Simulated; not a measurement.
# CaO (Fm-3m): P_Ca, q = −1

How does the lattice of CaO (Fm-3m) respond to P_Ca at charge −1, and which states lie at the filling edge? The model is a cell of 54 host atoms with 1 Ca taken out and 1 P put in.

Main program and level: unnamed code; plane-wave PAW DFT, r2SCAN; relaxation and single points of a defect supercell at fixed charge in a uniform background.

## Step 1: Set-up

The cell holds 54 atoms: 26 Ca, 27 O and 1 P. Cell: a = 10.173 Å, b = 10.173 Å, c = 10.173 Å, α = 60.0°, β = 60.0°, γ = 60.0°. It derives from CaO (space group Fm-3m). Nearest the centre at fractional (0.667, 0.667, 0.333): P51 at 0.00 Å, O28 at 2.40 Å, O44 at 2.40 Å, O32 at 2.40 Å, O34 at 2.40 Å, O46 at 2.40 Å, O50 at 2.40 Å, Ca21 at 3.39 Å. The cell carries charge −1.

Known beforehand: the electronic dielectric constant, 3.85, and the static one, 16.67, computed on the host (DFPT, PBEsol, on the r2SCAN cell), and a cell off the functional's own equilibrium shifts the ionic part.

The cell's shortest repeat is 10.2 Å.

## Step 2: Geometry, r2SCAN

Each atom starts 0.05 Å or so off its site in a random direction: a symmetric start keeps its symmetry, and would miss off-centre moves and Jahn–Teller distortions. Forces are taken at one point at (¼, ¼, ¼). The cell holds 1 electron more than the neutral one, with a uniform background that keeps it neutral on the whole.

qm1.relax/input.yaml reads:

```yaml
crystal:
  lattice:
    - [0.0, 7.19307716, 7.19307716]
    - [7.19307716, 0.0, 7.19307716]
    - [7.19307716, 7.19307716, 0.0]
  atoms:
    - { symbol: Ca, position: [0.0, 0.0, 0.0] }
    - { symbol: O, position: [0.16666667, 0.16666667, 0.16666667] }
    - { symbol: Ca, position: [0.0, 0.0, 0.33333333] }
    - { symbol: O, position: [0.16666667, 0.16666667, 0.5] }
    - { symbol: Ca, position: [0.0, 0.0, 0.66666667] }
    - { symbol: O, position: [0.16666667, 0.16666667, 0.83333333] }
    - { symbol: Ca, position: [0.0, 0.33333333, 0.0] }
    - { symbol: O, position: [0.16666667, 0.5, 0.16666667] }
    - { symbol: Ca, position: [0.0, 0.33333333, 0.33333333] }
    - { symbol: O, position: [0.16666667, 0.5, 0.5] }
    - { symbol: Ca, position: [0.0, 0.33333333, 0.66666667] }
    - { symbol: O, position: [0.16666667, 0.5, 0.83333333] }
    - { symbol: Ca, position: [0.0, 0.66666667, 0.0] }
    - { symbol: O, position: [0.16666667, 0.83333333, 0.16666667] }
    - { symbol: Ca, position: [0.0, 0.66666667, 0.33333333] }
    - { symbol: O, position: [0.16666667, 0.83333333, 0.5] }
    - { symbol: Ca, position: [0.0, 0.66666667, 0.66666667] }
    - { symbol: O, position: [0.16666667, 0.83333333, 0.83333333] }
    - { symbol: Ca, position: [0.33333333, 0.0, 0.0] }
    - { symbol: O, position: [0.5, 0.16666667, 0.16666667] }
    - { symbol: Ca, position: [0.33333333, 0.0, 0.33333333] }
    - { symbol: O, position: [0.5, 0.16666667, 0.5] }
    - { symbol: Ca, position: [0.33333333, 0.0, 0.66666667] }
    - { symbol: O, position: [0.5, 0.16666667, 0.83333333] }
    - { symbol: Ca, position: [0.33333333, 0.33333333, 0.0] }
    - { symbol: O, position: [0.5, 0.5, 0.16666667] }
    - { symbol: Ca, position: [0.33333333, 0.33333333, 0.33333333] }
    - { symbol: O, position: [0.5, 0.5, 0.5] }
    - { symbol: Ca, position: [0.33333333, 0.33333333, 0.66666667] }
    - { symbol: O, position: [0.5, 0.5, 0.83333333] }
    - { symbol: Ca, position: [0.33333333, 0.66666667, 0.0] }
    - { symbol: O, position: [0.5, 0.83333333, 0.16666667] }
    - { symbol: Ca, position: [0.33333333, 0.66666667, 0.33333333] }
    - { symbol: O, position: [0.5, 0.83333333, 0.5] }
    - { symbol: Ca, position: [0.33333333, 0.66666667, 0.66666667] }
    - { symbol: O, position: [0.5, 0.83333333, 0.83333333] }
    - { symbol: Ca, position: [0.66666667, 0.0, 0.0] }
    - { symbol: O, position: [0.83333333, 0.16666667, 0.16666667] }
    - { symbol: Ca, position: [0.66666667, 0.0, 0.33333333] }
    - { symbol: O, position: [0.83333333, 0.16666667, 0.5] }
    - { symbol: Ca, position: [0.66666667, 0.0, 0.66666667] }
    - { symbol: O, position: [0.83333333, 0.16666667, 0.83333333] }
    - { symbol: Ca, position: [0.66666667, 0.33333333, 0.0] }
    - { symbol: O, position: [0.83333333, 0.5, 0.16666667] }
    - { symbol: Ca, position: [0.66666667, 0.33333333, 0.33333333] }
    - { symbol: O, position: [0.83333333, 0.5, 0.5] }
    - { symbol: Ca, position: [0.66666667, 0.33333333, 0.66666667] }
    - { symbol: O, position: [0.83333333, 0.5, 0.83333333] }
    - { symbol: Ca, position: [0.66666667, 0.66666667, 0.0] }
    - { symbol: O, position: [0.83333333, 0.83333333, 0.16666667] }
    - { symbol: P, position: [0.66666667, 0.66666667, 0.33333333] }
    - { symbol: O, position: [0.83333333, 0.83333333, 0.5] }
    - { symbol: Ca, position: [0.66666667, 0.66666667, 0.66666667] }
    - { symbol: O, position: [0.83333333, 0.83333333, 0.83333333] }
  host:
    repeats: [3, 3, 3]
    atoms:
      - { symbol: Ca, position: [0.0, 0.0, 0.0] }
      - { symbol: O, position: [0.5, 0.5, 0.5] }
total_charge: -1
basis:
  ecutwfc: 500
  xc_grid: 2
hamiltonian:
  xc: r2scan
  pseudopotentials: { kind: paw, paw: { folder: soft_1 } }
kpoints:
  mp_grid: { grid: [1, 1, 1], shift: [0.25, 0.25, 0.25] }
scf:
  occupations: { method: fixed }
  max_iter: 100
output:
  forces: true
  charged_corrections:
    epsilon: 3.85
    static_epsilon: 16.67
    defect_position: [0.666667, 0.666667, 0.333333]
relax:
  f_tol: 0.02
  max_steps: 80
  random_displacement: { amplitude: 0.05, seed: 7102 }
checkpoint:
  write: "../qm1.relax.run"
  compress: false
  write_wavefunctions: true
  write_every: 100000
```

Launch:

```console
$ dft run input.yaml --threads 4 --pin off --max-ram 15073MiB --backend cpu --events-out ev --progress --plain --runs-dir out
```

Numbers of over 12 decimals in the logs are rounded to 6 here.

Log:

```text
[... repeated set-up lines and file paths are left out, and long positions are rounded to six places ...]
Engine: dft, aarch64-unknown-linux-gnu
Pseudopotentials: kind: paw
Pseudopotential: Ca, paw, valence charge 10, recommended cutoff 500 eV (meta_gga), soft_1/Ca.paw
Pseudopotential: O, paw, valence charge 6, recommended cutoff 500 eV (meta_gga), soft_1/O.paw
Pseudopotential: P, paw, valence charge 5, recommended cutoff 500 eV (meta_gga), soft_1/P.paw
Functional definition: r2SCAN
  parameter k0 = 0.174
  parameter k1 = 0.065
  parameter a1 = 4.9479
  exchange = r2scan_x(k0 = k0, k1 = k1, a1 = a1)
  correlation = r2scan_c
Crystal: 54 atoms, lattice volume = 744.345 Å³
Basis set: ecut = 500 eV, 18883 PW (Γ), exchange–correlation on 150×150×150 points (8 copies of the dense FFT grid, shifted against one another)
Bands: 268, of which v1, the nominal top of the filled ones, is band 214 counted from 1 (213 counted from 0)
Symmetry: 1 space group operations
k-points: 1
Non-local potential: Ca, projectors of the file, l = 0: 3, l = 1: 2, l = 2: 2
Non-local potential: O, projectors of the file, l = 0: 2, l = 1: 2, l = 2: 1
Non-local potential: P, projectors of the file, l = 0: 2, l = 1: 2, l = 2: 1
PAW form: soft (Blöchl's): semilocal exchange-correlation on the pseudo side does not see the compensation charge
PAW frozen core: Ca, regenerated for the run's functional (the file was generated under x = pbe(κ = 0.804, μ = 0.219515), c = pbe(β = 0.066725))
PAW frozen core: O, regenerated for the run's functional (the file was generated under x = pbe(κ = 0.804, μ = 0.219515), c = pbe(β = 0.066725))
PAW frozen core: P, regenerated for the run's functional (the file was generated under x = pbe(κ = 0.804, μ = 0.219515), c = pbe(β = 0.066725))
PAW one-centre angular grid: Ca, 302 points (default); XC on 160 Gauss nodes
PAW one-centre angular grid: O, 302 points (default); XC on 160 Gauss nodes
PAW one-centre angular grid: P, 302 points (default); XC on 160 Gauss nodes
Initial density: superposition of atomic densities (chi_scale 0.1, normalization cell, long waves kept (reshape's long-wave potential 0.28 eV rms))
Initial wavefunctions: pseudopotential atomic-orbital guess
Functional: x = r2scan, c = r2scan; τ floored in thin density (d = 2e-4 eV/Å³)
SCF iter   1: F=—  HF=-63569.759317 eV  |F-HF|=—  |Δ(HF+E_count)|=         —  Δρ=9.43e-2  dr2=8.91e1  dr2_τ=1.53e0  ethr=3.10e-3  ⟨swp⟩=14.0  Hψ=1434  notcnv=0  defer=52
preconditioner: auto → Resta (q_TF=auto, 2.488 Å⁻¹)  ε∞=3.1  [insulator: Δε(μ)=0.025 eV  Ē_g=18.068 eV  n_scr=180 (ndim 8)  ℏωp=26.4 eV  f_vac=0.000  ε∞_Penn≈3.1]
SCF iter   2: F=—  HF=-63556.814822 eV  |F-HF|=—  |Δ(HF+E_count)|=    1.29e1  Δρ=4.33e-2  dr2=1.54e1  dr2_τ=2.36e0  ethr=3.10e-3  ⟨swp⟩=5.0  Hψ=519  notcnv=0  defer=52
SCF iter   3: F=—  HF=-63555.808863 eV  |F-HF|=—  |Δ(HF+E_count)|=    1.01e0  Δρ=2.44e-2  dr2=4.48e0  dr2_τ=2.94e-1  ethr=3.10e-3  ⟨swp⟩=2.0  Hψ=378  notcnv=0  defer=51
SCF iter   4: F=—  HF=-63556.970461 eV  |F-HF|=—  |Δ(HF+E_count)|=    1.16e0  Δρ=2.37e-2  dr2=4.49e0  dr2_τ=3.14e-1  ethr=1.05e-3  ⟨swp⟩=2.0  Hψ=400  notcnv=0  defer=51
SCF iter   5: F=—  HF=-63556.796545 eV  |F-HF|=—  |Δ(HF+E_count)|=   1.74e-1  Δρ=1.12e-2  dr2=3.73e0  dr2_τ=4.80e-2  ethr=1.05e-3  ⟨swp⟩=3.0  Hψ=316  notcnv=0  defer=50
SCF iter   6: F=—  HF=-63556.903158 eV  |F-HF|=—  |Δ(HF+E_count)|=   1.07e-1  Δρ=1.35e-2  dr2=1.98e0  dr2_τ=4.91e-2  ethr=8.72e-4  ⟨swp⟩=3.0  Hψ=292  notcnv=0  defer=52
SCF iter   7: F=—  HF=-63556.813347 eV  |F-HF|=—  |Δ(HF+E_count)|=   8.98e-2  Δρ=1.07e-2  dr2=1.34e0  dr2_τ=2.00e-2  ethr=4.63e-4  ⟨swp⟩=2.0  Hψ=224  notcnv=0  defer=52
SCF iter   8: F=—  HF=-63556.835259 eV  |F-HF|=—  |Δ(HF+E_count)|=   2.19e-2  Δρ=1.76e-2  dr2=2.62e0  dr2_τ=7.61e-2  ethr=3.13e-4  ⟨swp⟩=3.0  Hψ=227  notcnv=0  defer=52
SCF iter   9: F=—  HF=-63556.787197 eV  |F-HF|=—  |Δ(HF+E_count)|=   4.81e-2  Δρ=1.59e-2  dr2=2.09e0  dr2_τ=3.20e-2  ethr=3.13e-4  ⟨swp⟩=2.0  Hψ=288  notcnv=0  defer=50
SCF iter  10: F=—  HF=-63556.740959 eV  |F-HF|=—  |Δ(HF+E_count)|=   4.62e-2  Δρ=9.47e-3  dr2=8.14e-1  dr2_τ=2.74e-2  ethr=3.13e-4  ⟨swp⟩=2.0  Hψ=224  notcnv=0  defer=49
SCF iter  11: F=—  HF=-63556.743348 eV  |F-HF|=—  |Δ(HF+E_count)|=   2.39e-3  Δρ=9.02e-3  dr2=6.67e-1  dr2_τ=1.08e-2  ethr=1.90e-4  ⟨swp⟩=3.0  Hψ=225  notcnv=0  defer=52
SCF iter  12: F=—  HF=-63556.730907 eV  |F-HF|=—  |Δ(HF+E_count)|=   1.24e-2  Δρ=6.76e-3  dr2=3.49e-1  dr2_τ=6.59e-3  ethr=1.56e-4  ⟨swp⟩=1.0  Hψ=222  notcnv=0  defer=52
SCF iter  13: F=—  HF=-63556.724257 eV  |F-HF|=—  |Δ(HF+E_count)|=   6.65e-3  Δρ=6.30e-3  dr2=3.13e-1  dr2_τ=7.52e-3  ethr=8.16e-5  ⟨swp⟩=1.0  Hψ=222  notcnv=0  defer=52
SCF iter  14: F=—  HF=-63556.713257 eV  |F-HF|=—  |Δ(HF+E_count)|=   1.10e-2  Δρ=4.12e-3  dr2=1.30e-1  dr2_τ=3.33e-3  ethr=7.31e-5  ⟨swp⟩=2.0  Hψ=230  notcnv=0  defer=48
SCF iter  15: F=—  HF=-63556.717226 eV  |F-HF|=—  |Δ(HF+E_count)|=   3.97e-3  Δρ=9.78e-3  dr2=7.22e-1  dr2_τ=1.72e-2  ethr=3.04e-5  ⟨swp⟩=2.0  Hψ=294  notcnv=0  defer=50  recentre
SCF iter  16: F=—  HF=-63556.715230 eV  |F-HF|=—  |Δ(HF+E_count)|=   2.00e-3  Δρ=4.14e-3  dr2=1.43e-1  dr2_τ=1.55e-3  ethr=3.04e-5  ⟨swp⟩=2.0  Hψ=230  notcnv=0  defer=49
SCF iter  17: F=—  HF=-63556.717980 eV  |F-HF|=—  |Δ(HF+E_count)|=   2.75e-3  Δρ=7.11e-3  dr2=4.06e-1  dr2_τ=1.07e-2  ethr=3.04e-5  ⟨swp⟩=2.0  Hψ=294  notcnv=0  defer=49  recentre
SCF iter  18: F=—  HF=-63556.713533 eV  |F-HF|=—  |Δ(HF+E_count)|=   4.45e-3  Δρ=4.19e-3  dr2=1.48e-1  dr2_τ=2.74e-3  ethr=3.04e-5  ⟨swp⟩=2.0  Hψ=230  notcnv=0  defer=49
SCF iter  19: F=—  HF=-63556.712383 eV  |F-HF|=—  |Δ(HF+E_count)|=   1.15e-3  Δρ=2.67e-3  dr2=5.46e-2  dr2_τ=1.60e-3  ethr=3.04e-5  ⟨swp⟩=1.0  Hψ=222  notcnv=0  defer=49
SCF iter  20: F=—  HF=-63556.712027 eV  |F-HF|=—  |Δ(HF+E_count)|=   3.56e-4  Δρ=2.04e-3  dr2=3.17e-2  dr2_τ=4.51e-4  ethr=1.28e-5  ⟨swp⟩=2.0  Hψ=288  notcnv=0  defer=49
SCF iter  21: F=—  HF=-63556.712168 eV  |F-HF|=—  |Δ(HF+E_count)|=   1.41e-4  Δρ=2.91e-3  dr2=6.37e-2  dr2_τ=1.38e-3  ethr=7.41e-6  ⟨swp⟩=2.0  Hψ=224  notcnv=0  defer=49
SCF iter  22: F=—  HF=-63556.713069 eV  |F-HF|=—  |Δ(HF+E_count)|=   9.01e-4  Δρ=3.78e-3  dr2=1.08e-1  dr2_τ=3.19e-3  ethr=7.41e-6  ⟨swp⟩=2.0  Hψ=224  notcnv=0  defer=49
SCF iter  23: F=—  HF=-63556.713473 eV  |F-HF|=—  |Δ(HF+E_count)|=   4.04e-4  Δρ=4.45e-3  dr2=1.47e-1  dr2_τ=2.57e-3  ethr=7.41e-6  ⟨swp⟩=2.0  Hψ=225  notcnv=0  defer=51
SCF iter  24: F=—  HF=-63556.712022 eV  |F-HF|=—  |Δ(HF+E_count)|=   1.45e-3  Δρ=2.22e-3  dr2=3.91e-2  dr2_τ=8.23e-4  ethr=7.41e-6  ⟨swp⟩=2.0  Hψ=223  notcnv=0  defer=50
[...]
relax step   5: F+E_penalty+E_count = -63559.46070367 eV  Δ(F+E_penalty+E_count) = -1.636e-1 eV  max|allowed force component| = 8.366e-1 eV/Å  Δτ_max = 0.1219 Å  (6 SCF iters, dr2 threshold 1.00e-4 eV, accepted)
relax step   6: F+E_penalty+E_count = -63559.64354447 eV  Δ(F+E_penalty+E_count) = -1.828e-1 eV  max|allowed force component| = 1.223e0 eV/Å  Δτ_max = 0.1005 Å  (6 SCF iters, dr2 threshold 1.00e-4 eV, accepted)
relax step   7: F+E_penalty+E_count = -63559.93104282 eV  Δ(F+E_penalty+E_count) = -2.875e-1 eV  max|allowed force component| = 6.536e-1 eV/Å  Δτ_max = 0.1950 Å  (6 SCF iters, dr2 threshold 1.00e-4 eV, accepted)
relax step   8: F+E_penalty+E_count = -63560.05764846 eV  Δ(F+E_penalty+E_count) = -1.266e-1 eV  max|allowed force component| = 1.619e0 eV/Å  Δτ_max = 0.1503 Å  (6 SCF iters, dr2 threshold 1.00e-4 eV, accepted)
relax step   9: F+E_penalty+E_count = -63560.26650155 eV  Δ(F+E_penalty+E_count) = -2.089e-1 eV  max|allowed force component| = 5.281e-1 eV/Å  Δτ_max = 0.2000 Å  (6 SCF iters, dr2 threshold 1.00e-4 eV, accepted)
relax step  10: F+E_penalty+E_count = -63560.43348750 eV  Δ(F+E_penalty+E_count) = -1.670e-1 eV  max|allowed force component| = 5.060e-1 eV/Å  Δτ_max = 0.1963 Å  (6 SCF iters, dr2 threshold 2.97e-5 eV, accepted)
relax step  11: F+E_penalty+E_count = -63560.57588550 eV  Δ(F+E_penalty+E_count) = -1.424e-1 eV  max|allowed force component| = 1.698e-1 eV/Å  Δτ_max = 0.1603 Å  (7 SCF iters, dr2 threshold 2.72e-5 eV, accepted)
relax step  12: F+E_penalty+E_count = -63560.59991378 eV  Δ(F+E_penalty+E_count) = -2.403e-2 eV  max|allowed force component| = 8.797e-2 eV/Å  Δτ_max = 0.0702 Å  (6 SCF iters, dr2 threshold 3.24e-6 eV, accepted)
relax step  13: F+E_penalty+E_count = -63560.60128782 eV  Δ(F+E_penalty+E_count) = -1.374e-3 eV  max|allowed force component| = 3.851e-2 eV/Å  Δτ_max = 0.0140 Å  (5 SCF iters, dr2 threshold 8.71e-7 eV, accepted)
SCF iter   1: F=—  HF=-63560.599616 eV  |F-HF|=—  |Δ(HF+E_count)|=         —  Δρ=2.26e-4  dr2=2.97e-4  dr2_τ=3.45e-3  ethr=8.04e-7  ⟨swp⟩=5.0  Hψ=583  notcnv=0  defer=52
SCF iter   2: F=—  HF=-63560.600052 eV  |F-HF|=—  |Δ(HF+E_count)|=   4.36e-4  Δρ=1.06e-4  dr2=5.96e-5  dr2_τ=6.56e-6  ethr=6.94e-8  ⟨swp⟩=2.0  Hψ=500  notcnv=0  defer=52
SCF iter   3: F=—  HF=-63560.601479 eV  |F-HF|=—  |Δ(HF+E_count)|=   1.43e-3  Δρ=4.33e-5  dr2=1.08e-5  dr2_τ=1.76e-6  ethr=1.39e-8  ⟨swp⟩=2.0  Hψ=410  notcnv=0  defer=52
SCF iter   4: F=—  HF=-63560.601479 eV  |F-HF|=—  |Δ(HF+E_count)|=   2.33e-7  Δρ=1.51e-5  dr2=1.19e-6  dr2_τ=1.90e-7  ethr=2.52e-9  ⟨swp⟩=3.0  Hψ=334  notcnv=0  defer=52
SCF iter   5: F=-63560.601480 eV  HF=-63560.601480 eV  |F-HF|=3.30e-9  |Δ(HF+E_count)|=   5.29e-7  Δρ=3.60e-6  dr2=9.44e-8  dr2_τ=1.51e-8  ethr=2.34e-11  ⟨swp⟩=4.0  Hψ=1146  notcnv=0
SCF 14 converged in 5 iterations: F = -63560.601480 eV  dr2 = 9.44e-8
relax step  14: F+E_penalty+E_count = -63560.60147977 eV  Δ(F+E_penalty+E_count) = -1.919e-4 eV  max|allowed force component| = 1.166e-2 eV/Å  Δτ_max = 0.0039 Å  (5 SCF iters, accepted)
NSCF: frozen V_eff on 1 k-points
the band table was solved once a step of the walk had ended and its energy, with any forces and stress, was formed, with the checks that follow a solve (1248 applications of the Hamiltonian). They found nothing against the state; [...]
iter 1 solved again at ethr=2.20e-11 eV; its pass at ethr=3.10e-3 eV (dr2=9.41e-8 eV) is discarded
SCF iter   1: F=—  HF=-63560.601480 eV  |F-HF|=—  |Δ(HF+E_count)|=         —  Δρ=3.60e-6  dr2=9.44e-8  dr2_τ=1.51e-8  ethr=2.20e-11  ⟨swp⟩=1.0  Hψ=747  notcnv=0
SCF iter   2: F=-63560.601480 eV  HF=-63560.601480 eV  |F-HF|=1.27e-8  |Δ(HF+E_count)|=   1.20e-8  Δρ=1.99e-6  dr2=2.99e-8  dr2_τ=2.34e-9  ethr=2.20e-11  ⟨swp⟩=4.0  Hψ=598  notcnv=0
SCF 15 converged in 2 iterations: F = -63560.601480 eV  dr2 = 2.99e-8
NSCF: frozen V_eff on 1 k-points
the band table was solved once a step of the walk had ended and its energy, with any forces and stress, was formed, with the checks that follow a solve (890 applications of the Hamiltonian). They found nothing against the state; [...]
SCF converged after 2 iterations
Free energy (F): -63560.601480 eV
Harris-Foulkes:  -63560.601480 eV  (|F-HF|=1.27e-8)
Internal energy: -63560.601480 eV  (E = F + TS)
E sigma→0 (E₀):  -63560.601480 eV
Fermi energy:    9.986336 eV
--- Per-component energies (eV) ---
  E_band       = -2965.160508
  E_kinetic    = 11358.271855
  E_local      = -24028.270077  (includes V_loc(G=0)·N_el)
  E_nonlocal   = 3761.387398
  E_hartree    = 8052.594086
  E_xc         = -5354.251719
  E_vxc        = -7594.427286  (∫ρ·V_xc dr)
  E_paw        = -27663.998236  (= ΣΔE_a)
  E_vpaw       = -3033.095959  (= ΣTr[D̂ρ^β])
  E_aug_tail   = 0.007244  (compensation charges beyond the density's cutoff)
  E_vtau       = 465.777531  (kinetic-family band-sum trace: ∫τ·v_τ [+ j·A + Jᵃ·Aᵃ] dr)
  E_ewald      = -29679.651475
  E_core_change = -6.690557  (= ΣΔE_core)
  E_smearing   = -0.000000  (= −TS)
  E_closure    = -0.000000  (closes the sum)
  E_deformation_potential = -19.063203  (in the stress; not in F)
  Σ components = -63560.601480   (vs F -63560.601480, Δ=0.00e0)
--- Forces (eV/Å), atoms counted from 1 ---
  atom   1  Ca     0.00004790     0.00132590    -0.00134873
  atom   2  O      0.00094878    -0.00083362     0.00039522
  [... 25 atoms left out ...]
  atom  28  O     -0.00001338    -0.00407246     0.00143147
  [... 3 atoms left out ...]
  atom  32  O      0.00008122     0.00187793     0.00374116
  atom  33  Ca    -0.00014127     0.00151953    -0.00056864
  atom  34  O     -0.00628340     0.00644581    -0.00309453
  atom  35  Ca     0.00096997    -0.00029647    -0.00334552
  [... 8 atoms left out ...]
  atom  44  O      0.00531163     0.00454645     0.00049342
  atom  45  Ca    -0.00021353    -0.00018725    -0.00603106
  atom  46  O     -0.00267943     0.00261315     0.00331496
  [... 3 atoms left out ...]
  atom  50  O      0.00033985    -0.00383864     0.00587072
  atom  51  P      0.00142700    -0.00184472     0.00909567
  [... 3 atoms left out ...]
  max |Σ_I F_I| component: 8.32e-3 eV/Å
--- Charged-cell corrections in eV (Makov–Payne, q = -1.000 e, ε = 16.670) ---
  F (periodic)     = -63560.601480  (uncorrected; the corrections below are reported, never added to it)
  E_corr1          = +0.137647  (monopole, q²α_M/2εL)
  F Makov-Payne    = -63560.463832  (F + E_corr1; no measured alignment; for a localised charge, not one spread in a band: unchecked)
  no potential alignment in this run, which stands beside a crystal: run the host's input off dft write-host-input, and read the two finished runs by dft place-levels (neither reads a slab, a wire or a sheet, whose cell leaves a vacuum)
--- Band table (eV) ---
  k-point 0: bands = ["-31.9328", "-31.9150", "-31.8248", "-31.8032", [... 260 left out ...] "15.6497", "15.7039", "15.7349", "15.7509"]
--- Relaxed structure (14 steps of the walk, 14 accepted, 0 SCFs on fresh bases) ---
  F+E_penalty+E_count = -63560.60147977 eV   max|allowed force component| = 1.166e-2 eV/Å
  atoms:
    - { symbol: Ca, position: [0.000385, 0.000700, -0.000963] }
    - { symbol: O, position: [0.165082, 0.166225, 0.165903] }
    [... 25 atoms left out ...]
    - { symbol: O, position: [0.518302, 0.484747, 0.515666] }
    [... 3 atoms left out ...]
    - { symbol: O, position: [0.486259, 0.842272, 0.157326] }
    - { symbol: Ca, position: [0.335574, 0.673670, 0.326222] }
    - { symbol: O, position: [0.471871, 0.877885, 0.508990] }
    - { symbol: Ca, position: [0.342562, 0.674597, 0.660732] }
    [... 8 atoms left out ...]
    - { symbol: O, position: [0.861154, 0.490716, 0.121916] }
    - { symbol: Ca, position: [0.678056, 0.339016, 0.325614] }
    - { symbol: O, position: [0.814582, 0.484292, 0.514886] }
    [... 3 atoms left out ...]
    - { symbol: O, position: [0.846781, 0.842287, 0.157588] }
    - { symbol: P, position: [0.666394, 0.582133, 0.417593] }
    [... 3 atoms left out ...]
```

Run time: 5.5 min. Hardware: 4 threads of Arm Neoverse V1, shared host; peak memory 1.9 GiB.

Relaxation path:

| step | energy less that of the first step (eV) | largest force component (eV/Å) |
| --- | --- | --- |
| 1 | 0.0000 | 2.4037 |
| 2 | -1.7228 | 2.0975 |
| 3 | -2.3592 | 1.1005 |
| 4 | -2.5838 | 1.0938 |
| 5 | -2.7474 | 0.8366 |
| 6 | -2.9303 | 1.2233 |
| 7 | -3.2178 | 0.6536 |
| 8 | -3.3444 | 1.6189 |
| 9 | -3.5532 | 0.5281 |
| 10 | -3.7202 | 0.5060 |
| 11 | -3.8626 | 0.1698 |
| 12 | -3.8867 | 0.0880 |
| 13 | -3.8880 | 0.0385 |
| 14 | -3.8882 | 0.0117 |

The atoms that moved most (Å, from the sites as typed, ahead of the random displacement, the mean shift of all atoms taken out):

| atom | dx | dy | dz | length |
| --- | --- | --- | --- | --- |
| P51 | 0.000 | 0.600 | -0.603 | 0.851 |
| O34 | 0.387 | -0.141 | 0.125 | 0.431 |
| O44 | -0.387 | -0.126 | 0.141 | 0.430 |
| Ca47 | 0.000 | 0.201 | -0.201 | 0.284 |
| O46 | -0.004 | -0.032 | -0.241 | 0.243 |
| O28 | 0.005 | 0.241 | 0.029 | 0.242 |
| Ca37 | 0.000 | 0.126 | -0.126 | 0.178 |
| O32 | -0.001 | -0.170 | -0.027 | 0.172 |

The largest force component ends at 0.0117 eV/Å, within the tolerance of 0.02 eV/Å. The energy fell by 3.89 eV, counted from the randomly displaced start.

Neighbours of P51 at the end:

```csv
atom,distance (Å)
O28,1.802
O46,1.803
Ca47,2.824
O44,2.972
O34,2.972
Ca45,2.986
Ca53,2.989
Ca35,2.989
Ca9,2.991
```

Among the atoms that came to bonding distance: O28–P51 1.80 Å (from 2.40); O46–P51 1.80 Å (from 2.40).

(Part 1 of 2 ends here.)

[Logs are printed without paths, hosts, clocks, repeated set-up lines and the standing remarks that a program may print on its own settings, such as how far it seeks lower states.]

[Hosts, paths, dates, database ids (printed as entryN), source tags and the programs' standing remarks are cut or masked in the printed files.]

[A defect's name tells the site on which it was built; relaxed atoms can leave that site.]

[For some hosts the program warned that the k-mesh of the response run may be too coarse for force constants and the static dielectric constant; such warnings are not shown here.]
